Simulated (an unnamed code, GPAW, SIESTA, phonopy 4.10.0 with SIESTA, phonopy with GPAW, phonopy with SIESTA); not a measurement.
# ZrB2 (P6/mmm): zone-centre modes from displaced atoms, part 2 of 2

Wanted: relaxed cell and Γ modes of ZrB2 (P6/mmm), from more than one program.

GPAW 26.7.0; DFT LDA, scalar-relativistic, plane waves, GPAW PAW setups (first level; the others are named where they enter).

So far. Step 2 (A first look): No gap opens on this mesh, so smearing is kept; the start stands at -8.6 GPa. Step 5 (Force constants by phonopy, GPAW LDA (own cell)): The lowest optical mode at Γ lies at 469 cm⁻¹.

### 7. Displaced cells, SIESTA LDA DZP (own cell)

Level of this step: DFT LDA, numerical atomic orbitals (DZP), PseudoDojo norm-conserving pseudopotentials converted to PSML (SIESTA).

The input, forces.py:

```python
import os
import numpy as np
from ase.io import read, write
from ase.units import Rydberg
from ase.calculators.siesta import Siesta
from ase.calculators.siesta.parameters import Species
from glob import glob

def calculator(label):
    return Siesta(label='siesta', directory=label, command='mpirun -n 4 siesta < PREFIX.fdf > PREFIX.out', xc='PW92', basis_set='DZP',
                  energy_shift=0.005 * Rydberg, mesh_cutoff=800 * Rydberg, spin='non-polarized', pseudo_path=os.path.abspath('pseudo'), symlink_pseudos=True,
                  species=[Species(symbol=e, basis_set='DZP', pseudopotential=e + '.psml') for e in ['Zr', 'B']],
                  fdf_arguments={'kgrid.MonkhorstPack': ['15 0 0 0.0', '0 15 0 0.0', '0 0 12 0.0'], 'SCF.DM.Tolerance': 1e-6, 'MaxSCFIterations': 200, 'SCF.MustConverge': True,
                                 'ElectronicTemperature': '0.1 eV', 'SCF.Mixer.Weight': 0.2, 'SCF.Mixer.History': 8, 'Diag.ParallelOverK': True,
                                 'Grid.CellSampling': ['0.5 0.5 0.0', '0.5 0.0 0.5', '0.0 0.5 0.5']})

forces = []
for name in sorted(glob('POSCAR-*')):
    atoms = read(name, format='vasp')
    atoms.calc = calculator(name.replace('POSCAR', 'disp'))
    forces.append(atoms.get_forces())
    print(name, 'energy', round(atoms.get_potential_energy(), 6), 'eV  largest force', round(float(abs(forces[-1]).max()), 5), 'eV/A', flush=True)
np.save('forces.npy', np.array(forces))
```

The input, POSCAR:

```
Zr B 
 1.0000000000000000
     3.1453237919587780    0.0000000000000000    0.0000000000000000
    -1.5726618959793899    2.7239303069639016    0.0000000000000000
     0.0000000000000000    0.0000000000000000    3.4662752999999986
 Zr  B  
   1   2
Direct
  0.0000000000000000  0.0000000000000000  0.0000000000000000
  0.3333333333333333  0.6666666666666666  0.5000000000000000
  0.6666666666666666  0.3333333333333333  0.5000000000000000
```

The input, displace.py:

```python
import phonopy
from phonopy.interface.calculator import read_crystal_structure, write_supercells_with_displacements

cell, info = read_crystal_structure('POSCAR', interface_mode='vasp')
ph = phonopy.Phonopy(cell, supercell_matrix=[1, 1, 1], primitive_matrix='P')
ph.generate_displacements(distance=0.02)
write_supercells_with_displacements('vasp', ph.supercell, ph.supercells_with_displacements)
ph.save('phonopy_disp.yaml')
print(len(ph.supercells_with_displacements), 'displaced supercells of', len(ph.supercell), 'atoms')
```

The run is started by

```
$ python displace.py
$ python forces.py
```

What it wrote:

```text
POSCAR-001 energy -1542.777213 eV  largest force 0.23264 eV/A
POSCAR-002 energy -1542.777559 eV  largest force 0.22342 eV/A
```

Worked out from the results:

```yaml
net_force_left_over_by_displaced_cell: 1.10e-4, 1.90e-4 eV/Å
```

The largest force component is 0.23 eV/Å.

### 8. Force constants by phonopy, SIESTA LDA DZP (own cell)

The input, phonons.py:

```python
import numpy as np
import phonopy

ph = phonopy.load('phonopy_disp.yaml', produce_fc=False, is_nac=False)
f = np.load('forces.npy')
ph.forces = f - f.mean(axis=1, keepdims=True)
ph.produce_force_constants()
ph.symmetrize_force_constants()
ph.run_qpoints([[0, 0, 0]])
print('THz', np.round(ph.qpoints.frequencies[0], 3))
ph.set_irreps([0, 0, 0], degeneracy_tolerance=0.05)
ph.show_irreps()
```

The run is started by

```
$ python phonons.py
```

What it wrote:

```text
THz [-0.     0.     0.    14.03  14.03  14.822 16.876 24.336 24.336]

-------------------------------
  Irreducible representations
-------------------------------
q-point: [0. 0. 0.]
Point group: 6/mmm
Point group at q-point: 6/mmm

Original rotation matrices:

     1         2         3         4         5         6
 --------  --------  --------  --------  --------  --------
  1  0  0  -1  0  0   1 -1  0  -1  1  0   0 -1  0   0  1  0
  0  1  0   0 -1  0   1  0  0  -1  0  0   1 -1  0  -1  1  0
  0  0  1   0  0 -1   0  0  1   0  0 -1   0  0  1   0  0 -1

     7         8         9        10        11        12
 --------  --------  --------  --------  --------  --------
 -1  0  0   1  0  0  -1  1  0   1 -1  0   0  1  0   0 -1  0
  0 -1  0   0  1  0  -1  0  0   1  0  0  -1  1  0   1 -1  0
  0  0  1   0  0 -1   0  0  1   0  0 -1   0  0  1   0  0 -1

    13        14        15        16        17        18
 --------  --------  --------  --------  --------  --------
  0 -1  0   0  1  0  -1  0  0   1  0  0  -1  1  0   1 -1  0
 -1  0  0   1  0  0  -1  1  0   1 -1  0   0  1  0   0 -1  0
  0  0 -1   0  0  1   0  0 -1   0  0  1   0  0 -1   0  0  1

    19        20        21        22        23        24
 --------  --------  --------  --------  --------  --------
  0  1  0   0 -1  0   1  0  0  -1  0  0   1 -1  0  -1  1  0
  1  0  0  -1  0  0   1 -1  0  -1  1  0   0 -1  0   0  1  0
  0  0 -1   0  0  1   0  0 -1   0  0  1   0  0 -1   0  0  1

Transformation matrix:

 1.000  0.000  0.000
 0.000  1.000  0.000
 0.000  0.000  1.000

Rotation matrices after transformation matrix:

     E         i        C6        S3        C3        S6
 --------  --------  --------  --------  --------  --------
  1  0  0  -1  0  0   1 -1  0  -1  1  0   0 -1  0   0  1  0
  0  1  0   0 -1  0   1  0  0  -1  0  0   1 -1  0  -1  1  0
  0  0  1   0  0 -1   0  0  1   0  0 -1   0  0  1   0  0 -1

    C2        sgh       C3        S6        C6        S3
 --------  --------  --------  --------  --------  --------
 -1  0  0   1  0  0  -1  1  0   1 -1  0   0  1  0   0 -1  0
  0 -1  0   0  1  0  -1  0  0   1  0  0  -1  1  0   1 -1  0
  0  0  1   0  0 -1   0  0  1   0  0 -1   0  0  1   0  0 -1

   C2''       sgv       C2'       sgd      C2''       sgv
 --------  --------  --------  --------  --------  --------
  0 -1  0   0  1  0  -1  0  0   1  0  0  -1  1  0   1 -1  0
 -1  0  0   1  0  0  -1  1  0   1 -1  0   0  1  0   0 -1  0
  0  0 -1   0  0  1   0  0 -1   0  0  1   0  0 -1   0  0  1

    C2'       sgd      C2''       sgv       C2'       sgd
 --------  --------  --------  --------  --------  --------
  0  1  0   0 -1  0   1  0  0  -1  0  0   1 -1  0  -1  1  0
  1  0  0  -1  0  0   1 -1  0  -1  1  0   0 -1  0   0  1  0
  0  0 -1   0  0  1   0  0 -1   0  0  1   0  0 -1   0  0  1

Character table:

  1 (  -0.000): Not found. Try adjusting tolerance value in IRREPS.
    ( 3,   0.0) ( 3, 180.0) ( 2,   0.0) ( 2, 180.0) ( 0,   0.0) ( 0,   0.0)
    ( 1, 180.0) ( 1,   0.0) ( 0,   0.0) ( 0,   0.0) ( 2,   0.0) ( 2, 180.0)
    ( 1, 180.0) ( 1,   0.0) ( 1, 180.0) ( 1,   0.0) ( 1, 180.0) ( 1,   0.0)
    ( 1, 180.0) ( 1,   0.0) ( 1, 180.0) ( 1,   0.0) ( 1, 180.0) ( 1,   0.0)

  4 (  14.030): E1u
    ( 2,   0.0) ( 2, 180.0) ( 1,   0.0) ( 1, 180.0) ( 1, 180.0) ( 1,   0.0)
    ( 2, 180.0) ( 2,   0.0) ( 1, 180.0) ( 1,   0.0) ( 1,   0.0) ( 1, 180.0)
    ( 0,   0.0) ( 0,   0.0) ( 0,   0.0) ( 0,   0.0) ( 0,   0.0) ( 0,   0.0)
    ( 0,   0.0) ( 0,   0.0) ( 0,   0.0) ( 0,   0.0) ( 0,   0.0) ( 0,   0.0)

  6 (  14.822): A2u
    ( 1,   0.0) ( 1, 180.0) ( 1,   0.0) ( 1, 180.0) ( 1,   0.0) ( 1, 180.0)
    ( 1,   0.0) ( 1, 180.0) ( 1,   0.0) ( 1, 180.0) ( 1,   0.0) ( 1, 180.0)
    ( 1, 180.0) ( 1,   0.0) ( 1, 180.0) ( 1,   0.0) ( 1, 180.0) ( 1,   0.0)
    ( 1, 180.0) ( 1,   0.0) ( 1, 180.0) ( 1,   0.0) ( 1, 180.0) ( 1,   0.0)

  7 (  16.876): B1g
    ( 1,   0.0) ( 1,   0.0) ( 1, 180.0) ( 1, 180.0) ( 1,   0.0) ( 1,   0.0)
    ( 1, 180.0) ( 1, 180.0) ( 1,   0.0) ( 1,   0.0) ( 1, 180.0) ( 1, 180.0)
    ( 1, 180.0) ( 1, 180.0) ( 1,   0.0) ( 1,   0.0) ( 1, 180.0) ( 1, 180.0)
    ( 1,   0.0) ( 1,   0.0) ( 1, 180.0) ( 1, 180.0) ( 1,   0.0) ( 1,   0.0)

  8 (  24.336): E2g
    ( 2,   0.0) ( 2,   0.0) ( 1, 180.0) ( 1, 180.0) ( 1, 180.0) ( 1, 180.0)
    ( 2,   0.0) ( 2,   0.0) ( 1, 180.0) ( 1, 180.0) ( 1, 180.0) ( 1, 180.0)
    ( 0,   0.0) ( 0,   0.0) ( 0,   0.0) ( 0,   0.0) ( 0,   0.0) ( 0,   0.0)
    ( 0,   0.0) ( 0,   0.0) ( 0,   0.0) ( 0,   0.0) ( 0,   0.0) ( 0,   0.0)
```

Numbers from this step:

* highest optical zone-centre mode (no LO-TO term): 811.8 cm⁻¹
* lowest optical zone-centre mode: 468.0 cm⁻¹

No LO-TO term; unit eigenvectors of the mass-weighted matrix. Modes at Γ, with each element's share of the kinetic energy:

```
mode  frequency (cm⁻¹)  Zr %  B %
   1               0.0    81   19
   2               0.0    81   19
   3               0.0    81   19
   4             468.0    19   81
   5             468.0    19   81
   6             494.4    19   81
   7             562.9     0  100
   8             811.7     0  100
   9             811.7     0  100
```

The highest optical mode goes from 800 cm⁻¹ in the first level to 812 cm⁻¹, in a cell 0.6 % larger.

### 9. The two compared: GPAW LDA 600 (own cell) and SIESTA LDA DZP (own cell)

Modes are matched by rank at each shared wavevector, so modes of unlike symmetry can be paired where their order differs.

Numbers from this step:

* root-mean-square difference: 9.98 cm⁻¹
* largest difference: 17.03 cm⁻¹

Mode numbers are those of the first run; the acoustic modes at Γ are left out. Frequencies side by side, by row:

```
q (reciprocal lattice)  mode  GPAW LDA 600 (own cell) (cm⁻¹)  SIESTA LDA DZP (own cell) (cm⁻¹)
                 0 0 0     4                             469                               468
                 0 0 0     5                             469                               468
                 0 0 0     6                           488.2                             494.4
                 0 0 0     7                             580                             562.9
                 0 0 0     8                           800.2                             811.8
                 0 0 0     9                           800.2                             811.8
```

The largest difference on the solved modes is 17.0 cm⁻¹, 2.1 % of the first level's highest frequency, between 580 and 563 cm⁻¹ as paired by rank.

### 10. All levels side by side

Results are set side by side.

Optical modes at the zone centre, no LO-TO term. Levels:

```
                    level  volume (Å³/atom)  highest (cm⁻¹)  median (cm⁻¹)  lowest optical (cm⁻¹)  imaginary modes
  GPAW LDA 600 (own cell)              9.84           800.2          534.1                    469                0
SIESTA LDA DZP (own cell)             9.899           811.8          528.7                    468                0
```

The highest mode spans 800.2 to 811.8 cm⁻¹ over the rows.

### 11. Outcome

```yaml
space_group_after_relaxation: P6/mmm
highest_and_lowest_optical_mode_gpaw_lda_600_own_cell: 800 and 469 cm⁻¹
highest_and_lowest_optical_mode_siesta_lda_dzp_own_cell: 812 and 468 cm⁻¹
highest_optical_zone_centre_mode_no_lo_to_term_first_level: 800.2 cm⁻¹
```

In words: With GPAW LDA the optical modes of ZrB2 at the zone centre run from 469 to 800 cm⁻¹, so it is stable at Γ. Each in its own relaxed cell, SIESTA LDA DZP misses GPAW LDA 600 by 1.2 % of its highest frequency (root mean square). Where modes are paired by rank, a crossing of modes can hide larger changes than these shares show. No row of the table has an imaginary mode at the zone centre; other wavevectors were not solved. These are harmonic frequencies at zero temperature: anharmonic shifts and linewidths and thermal expansion are left out. In a metal the frequencies hang on the k mesh and the smearing, most of all near Kohn anomalies. The electrons are smeared by 0.1 eV in the forces, which acts like an electron temperature; in a metal or semimetal, modes can move by several per cent with it and with the k mesh.

[Host names and launcher messages were left out of these logs when they were recorded.]

[Logs are printed without paths, hosts, clocks, repeated set-up lines and the standing remarks that a program may print on its own settings, such as how far it seeks lower states.]

[Hosts, paths, dates, database ids (printed as entryN), source tags and the programs' standing remarks are cut or masked in the printed files.]
